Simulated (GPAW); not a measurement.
# Near-edge structure at the B K edge of Sc on a Y site in YB2Ir3, part 3 of 3

What would an atomic-resolution core-loss or X-ray measurement see at and around this defect? System: Sc on a Y site in YB2Ir3.

GPAW 26.7.0; X-ray absorption from dipole matrix elements to empty bands, plane-wave PAW PBE.

So far. Step 7 (Spectrum with XCH, B atom 14): Main maxima below 24 eV (height): 1.6 eV (2.00), 3.8 eV (1.71), 6.4 eV (1.15), 9.6 eV (1.34), 12.8 eV (0.80) and 17.1 eV (0.69). A K edge sees empty p states on the absorber. Step 7 (Spectrum with XCH, B atom 14): The total-energy difference is 194.25 eV. One term is added: -5.59 eV, since the hole is spin-paired here and a spin-polarised one costs that much less in the free atom (computed apart). The photon energy is then 188.66 eV.

### Step 8. Spectrum with XCH, B atom 18

The holes are 6.3 Å apart. The excited electron is kept in the cell, where it fills the lowest empty states and screens the hole. After the field has converged, empty bands are computed with the density fixed and the dipole matrix elements are summed.

The absorber has 2 Ir at 2.20 Å, 2 Ir at 2.23 Å and 2 Ir at 2.25 Å (distorted trigonal prismatic; 3.2 Å from the defect atom).

xas.py reads:

```python
import numpy as np
from ase import Atoms
from ase.parallel import parprint, paropen
from gpaw import GPAW, PW, FermiDirac, Mixer, MixerDif, setup_paths
from gpaw.test import gen
setup_paths.insert(0, '.')
gen('B', name='fch1s', xcname='PBE', corehole=(1, 0, 1), write_xml=True)
from gpaw.mpi import world
world.barrier()

atoms = Atoms('Ir9ScY2B6',
    cell=[[5.43689306, 0, 3.15025615],
     [-2.71844653, 4.70848751, 3.15025615],
     [-2.71844653, -4.70848751, 3.15025615]],
    scaled_positions=[[0.3288217, 0.3284771, 0.8301678],
     [0.6714152, 0.6696298, 0.1685267],
     [0.0007589, 0.0000772, 0.5006787],
     [0.0002793, 0.4983414, 0.9997167],
     [0.3294104, 0.8300965, 0.3293358],
     [0.672009, 0.168676, 0.6707956],
     [0.5001205, 0.9988871, 0.99989],
     [0.8305042, 0.3267194, 0.3270854],
     [0.1705628, 0.6725063, 0.6729458],
     [0.9983452, 0.0009779, 0.0001914],
     [0.3304723, 0.3302926, 0.330129],
     [0.6711053, 0.6685645, 0.6685446],
     [0.9998672, 0.3364401, 0.66383],
     [0.3339632, 0.6650209, 0.0015509],
     [0.6657312, 0.9986194, 0.3347893],
     [0.3349323, 0.0009518, 0.6654003],
     [0.6637451, 0.3338605, 0.9993158],
     [0.9999333, 0.6648644, 0.3352901]],
    pbc=True)
atoms.calc = calc = GPAW(legacy_gpaw=True, mode=PW(400, force_complex_dtype=True), xc='PBE', setups={17: 'fch1s'},
    kpts={'size': (3, 3, 3), 'gamma': True}, occupations=FermiDirac(0.1),
    charge=-1, mixer=Mixer(0.1, 5, 50), maxiter=150,
    convergence={'density': 0.0001, 'eigenstates': 1e-6}, txt='scf.txt')
energy = atoms.get_potential_energy() + calc.get_reference_energy()
ef = calc.get_fermi_level()
out = dict(energy=energy, fermi=ef, forces=atoms.get_forces().tolist())
parprint(f'all-electron energy {energy:.4f} eV, Fermi level {ef:.4f} eV')
ev = np.array([[calc.get_eigenvalues(k, s) for k in range(len(calc.get_ibz_k_points()))] for s in range(calc.get_number_of_spins())])
out['homo'], out['lumo'], out['counts'] = ev[ev < ef].max(), ev[ev > ef].min(), sorted(set((ev < ef).sum((0, 2)).tolist()))
out['filled'] = (ev[:, 0] < ef).sum(1).tolist()

from ase.units import Ha
from gpaw.xas import dipole_matrix_elements
nb = int(calc.get_number_of_electrons() / 2) + 174
top, nb = nb, nb + 8 + nb // 12
nscf = calc.fixed_density(kpts={'size': (4, 4, 4), 'gamma': True}, nbands=nb,
    convergence={'bands': top, 'eigenstates': 5e-3}, maxiter=60, txt='nscf.txt')
cell = atoms.cell.array
ops = [cell.T @ U.T @ np.linalg.inv(cell.T) for U in nscf.wfs.kd.symmetry.op_scc]
E = np.arange(-6, 28, 0.1)
fwhm = np.interp(E, [4, 25], [0.9, 3.5])
Y, X, zero, highest = 0, 0, 1e9, 1e9
for spin in range(nscf.get_number_of_spins()):
    wfs = nscf.wfs
    mine = wfs.bd.get_slice()  # this rank's bands
    A = dipole_matrix_elements(wfs.setups[17])
    eps = np.zeros((wfs.kd.nibzkpts, nb))
    d = np.zeros((3, A.shape[1], wfs.kd.nibzkpts, nb), complex)
    for kpt in wfs.kpt_u:
        if kpt.s == spin and 17 in kpt.P_ani:
            eps[kpt.k, mine] = kpt.eps_n * Ha
            d[:, :, kpt.k, mine] = (kpt.weight * wfs.nspins / 2) ** 0.5 * np.inner(A, kpt.P_ani[17])
    world.sum(eps)
    world.sum(d)
    T = np.einsum('amkn,bmkn->abkn', d, d.conj()).real
    T = sum(np.einsum('ai,ijkn,bj->abkn', R, T, R) for R in ops) / len(ops)
    empty = eps > ef
    zero, highest = min(zero, eps[empty].min()), min(highest, eps[:, top - 1].min())
    lines = [(eps, T, empty)] if spin == 0 else lines + [(eps, T, empty)]
for eps, T, empty in lines:
    f = np.einsum('aakn->akn', T).reshape(3, -1)
    x = eps.ravel() - zero
    w = np.interp(x, E, fwhm) / 2.35482
    g = np.exp(-0.5 * ((E[:, None] - x) / w) ** 2) / (w * (2 * np.pi) ** 0.5)
    Y = Y + (f * empty.ravel()) @ g.T
    X = X + (f * ~empty.ravel()) @ g.T
out.update(E=E.round(2).tolist(), xas=Y.tolist(), xes=X.tolist(), zero=zero, valid=highest - zero, nk=len(eps), nb=nb)
for i in range(0, len(E), 10):
    parprint(f'{E[i]:7.2f}', *(f'{v:10.3e}' for v in Y[:, i]))
import json
with paropen('out.json', 'w') as f:
    json.dump(out, f)
```

Command:

```sh
$ OMP_NUM_THREADS=1 mpirun -n 4 gpaw python xas.py
```

Numbers of over 12 decimals in the logs are rounded to 6 here.

What it wrote:

```text
Input parameters:
  charge: -1
  convergence: {density: 0.0001,
                eigenstates: 1e-06}
  kpts: {gamma: True,
         size: (3, 3, 3)}
  maxiter: 150
  mixer: {backend: pulay,
          beta: 0.1,
          method: separate,
          nmaxold: 5,
          weight: 50}
  mode: {ecut: 400.0,
         force_complex_dtype: True,
         name: pw}
  occupations: {fixmagmom: False,
[...]
*p    :     0.350422
*d    :     0.000000
--------------------------------

Diagonalizing with gridspacing h=0.050

state   all-electron     PAW
-------------------------------
2s:      -0.872538    -0.873275
2p:      -0.649578    -0.650581
*d:                   -0.077574
*f:                   -0.014711
-------------------------------
all-electron energy -4569308.0078 eV, Fermi level 11.9235 eV
[...]
26.00  2.173e-04  2.314e-04  1.864e-04
  27.00  2.158e-04  2.359e-04  2.252e-04
[key lines of the parts left out:]
Converged after 16 iterations.
Dipole moment: (0.189133, 0.316961, 0.020389) |e|*Ang
Free energy:   -162.969522
Fermi level: 11.92350
```

Run time: 7 min. Hardware: 4 MPI ranks of Arm Neoverse V1, shared host; peak memory 0.74 GiB; 28 min of CPU time.

The B K spectrum, B atom 18, excited-electron core hole (neutral cell) (energy from the lowest empty level; intensity scaled to a mean of 1 over the first 20 eV):

```tsv
E (eV)	isotropic	ε ∥ x	ε ∥ y	ε ∥ z
-2.00	0.00	0.00	0.00	0.00
-1.25	0.00	0.00	0.00	0.00
-0.50	0.08	0.07	0.06	0.10
0.25	0.75	0.71	0.61	0.92
1.00	1.45	1.53	1.70	1.12
1.75	1.98	2.14	2.64	1.15
2.50	1.55	1.52	2.19	0.95
3.25	1.60	1.88	2.15	0.78
4.00	1.70	2.02	1.76	1.32
4.75	1.28	1.61	1.07	1.15
5.50	1.10	1.41	1.15	0.75
6.25	1.14	1.21	1.06	1.16
7.00	1.08	0.97	0.90	1.37
7.75	0.91	0.63	0.68	1.43
8.50	0.99	0.70	0.68	1.60
9.25	1.25	0.88	0.88	1.99
10.00	1.26	0.80	0.86	2.12
10.75	0.94	0.60	0.61	1.59
11.50	0.74	0.57	0.55	1.08
12.25	0.75	0.74	0.68	0.83
13.00	0.79	0.86	0.78	0.75
13.75	0.71	0.76	0.72	0.66
14.50	0.62	0.65	0.68	0.53
15.25	0.60	0.65	0.71	0.44
16.00	0.63	0.72	0.77	0.41
16.75	0.67	0.76	0.83	0.43
17.50	0.68	0.74	0.84	0.45
18.25	0.62	0.66	0.76	0.45
19.00	0.52	0.55	0.61	0.41
19.75	0.43	0.48	0.46	0.34
20.50	0.37	0.45	0.38	0.27
21.25	0.35	0.46	0.36	0.23
22.00	0.35	0.47	0.37	0.20
22.75	0.35	0.47	0.39	0.20
23.50	0.36	0.46	0.41	0.21
24.25	0.37	0.45	0.43	0.24
25.00	0.39	0.44	0.44	0.29
25.75	0.41	0.43	0.45	0.34
26.50	0.43	0.42	0.45	0.40
27.25	0.45	0.43	0.47	0.46
```

Main maxima below 24 eV (height): 1.6 eV (2.02), 3.9 eV (1.71), 6.5 eV (1.16), 9.6 eV (1.32), 12.9 eV (0.79) and 17.2 eV (0.68). 

The total-energy difference is 194.26 eV. With the free-atom term of -5.59 eV for this edge, the photon energy is 188.67 eV.

### Step 9. The sites side by side

```tsv
atom	surroundings	onset shift (eV)	energy of the highest intensity below 16 eV
14	2 Ir at 2.19 Å, 2 Ir at 2.22 Å and 2 Ir at 2.24 Å (distorted trigonal prismatic; 3.2 Å from the defect atom)	+0.00	1.6
18	2 Ir at 2.20 Å, 2 Ir at 2.23 Å and 2 Ir at 2.25 Å (distorted trigonal prismatic; 3.2 Å from the defect atom)	+0.01	1.6
```

On one energy scale, from the first site's zero:

```tsv
E (eV)	atom 14	atom 18
-2.0	0.00	0.00
-1.0	0.00	0.00
0.0	0.53	0.46
1.0	1.50	1.43
2.0	1.75	1.81
3.0	1.59	1.59
4.0	1.69	1.70
5.0	1.16	1.18
6.0	1.12	1.12
7.0	1.06	1.08
8.0	0.90	0.91
9.0	1.19	1.16
10.0	1.26	1.26
11.0	0.84	0.85
12.0	0.74	0.73
13.0	0.80	0.79
14.0	0.67	0.68
15.0	0.60	0.60
16.0	0.64	0.63
17.0	0.69	0.68
18.0	0.64	0.65
19.0	0.51	0.52
20.0	0.39	0.40
21.0	0.35	0.35
22.0	0.35	0.35
23.0	0.35	0.35
24.0	0.37	0.37
25.0	0.39	0.39
26.0	0.42	0.41
27.0	0.44	0.44
```

### Step 10. Outcome

* absorber and edge: B K, atom 14 of the ground-state input (counted from 1)
* surroundings: 2 Ir at 2.19 Å, 2 Ir at 2.22 Å and 2 Ir at 2.24 Å (distorted trigonal prismatic; 3.2 Å from the defect atom)
* highest intensity below 16 eV: 1.6 eV above the zero, height 2.00
* photon energy of the zero, with the added terms: 188.7 eV (raw 194.2 eV; uncertain by a few eV)

What this shows: The B K edge of atom 14, with 2 Ir at 2.19 Å, 2 Ir at 2.22 Å and 2 Ir at 2.24 Å (distorted trigonal prismatic; 3.2 Å from the defect atom), has its highest intensity of the first 16 eV at 1.6 eV above the zero, near 190 eV in photon energy (uncertain by a few eV), 2.0 times the mean level of the first 20 eV (Gaussian full width 0.9 eV up to 4 eV, rising linearly to 3.5 eV at 25 eV). The B K spectra of the 2 sites differ in shape by up to 2 % r.m.s. after the best shift, and their zeros spread over 0.01 eV. At the B K edge of atom 14 polarisation matters most near 1.6 eV, where the curves differ by 1.3 on this scale. In so small a cell the defects form an ordered array, and no site is far from one. The holes are only 6.3 Å apart, so the shape is probably not converged with cell size; no larger cell was run here. The mesh is coarse (0.25 Å⁻¹ between points), so small maxima may be mesh ripples. Lifetime broadening is put in by hand, and intensities beyond about 20 eV depend on it and on the partial waves; weight that the partial waves miss at high energy is lost.

[Banner, clock and machine lines of the logs are left out without a mark of their own.]

[Logs are printed without paths, hosts, clocks, repeated set-up lines and the standing remarks that a program may print on its own settings, such as how far it seeks lower states.]

[Hosts, paths, dates, database ids (printed as entryN), source tags and the programs' standing remarks are cut or masked in the printed files.]

[Lists of maxima count a maximum above −3 eV only where it reaches 4 % of the highest in the window and stands out from its surroundings by 2 % of it (1.5 % where it reaches 55 %); shoulders and weaker maxima are passed over, and of the rest the first, up to two pre-edge ones and the few strongest are named.]
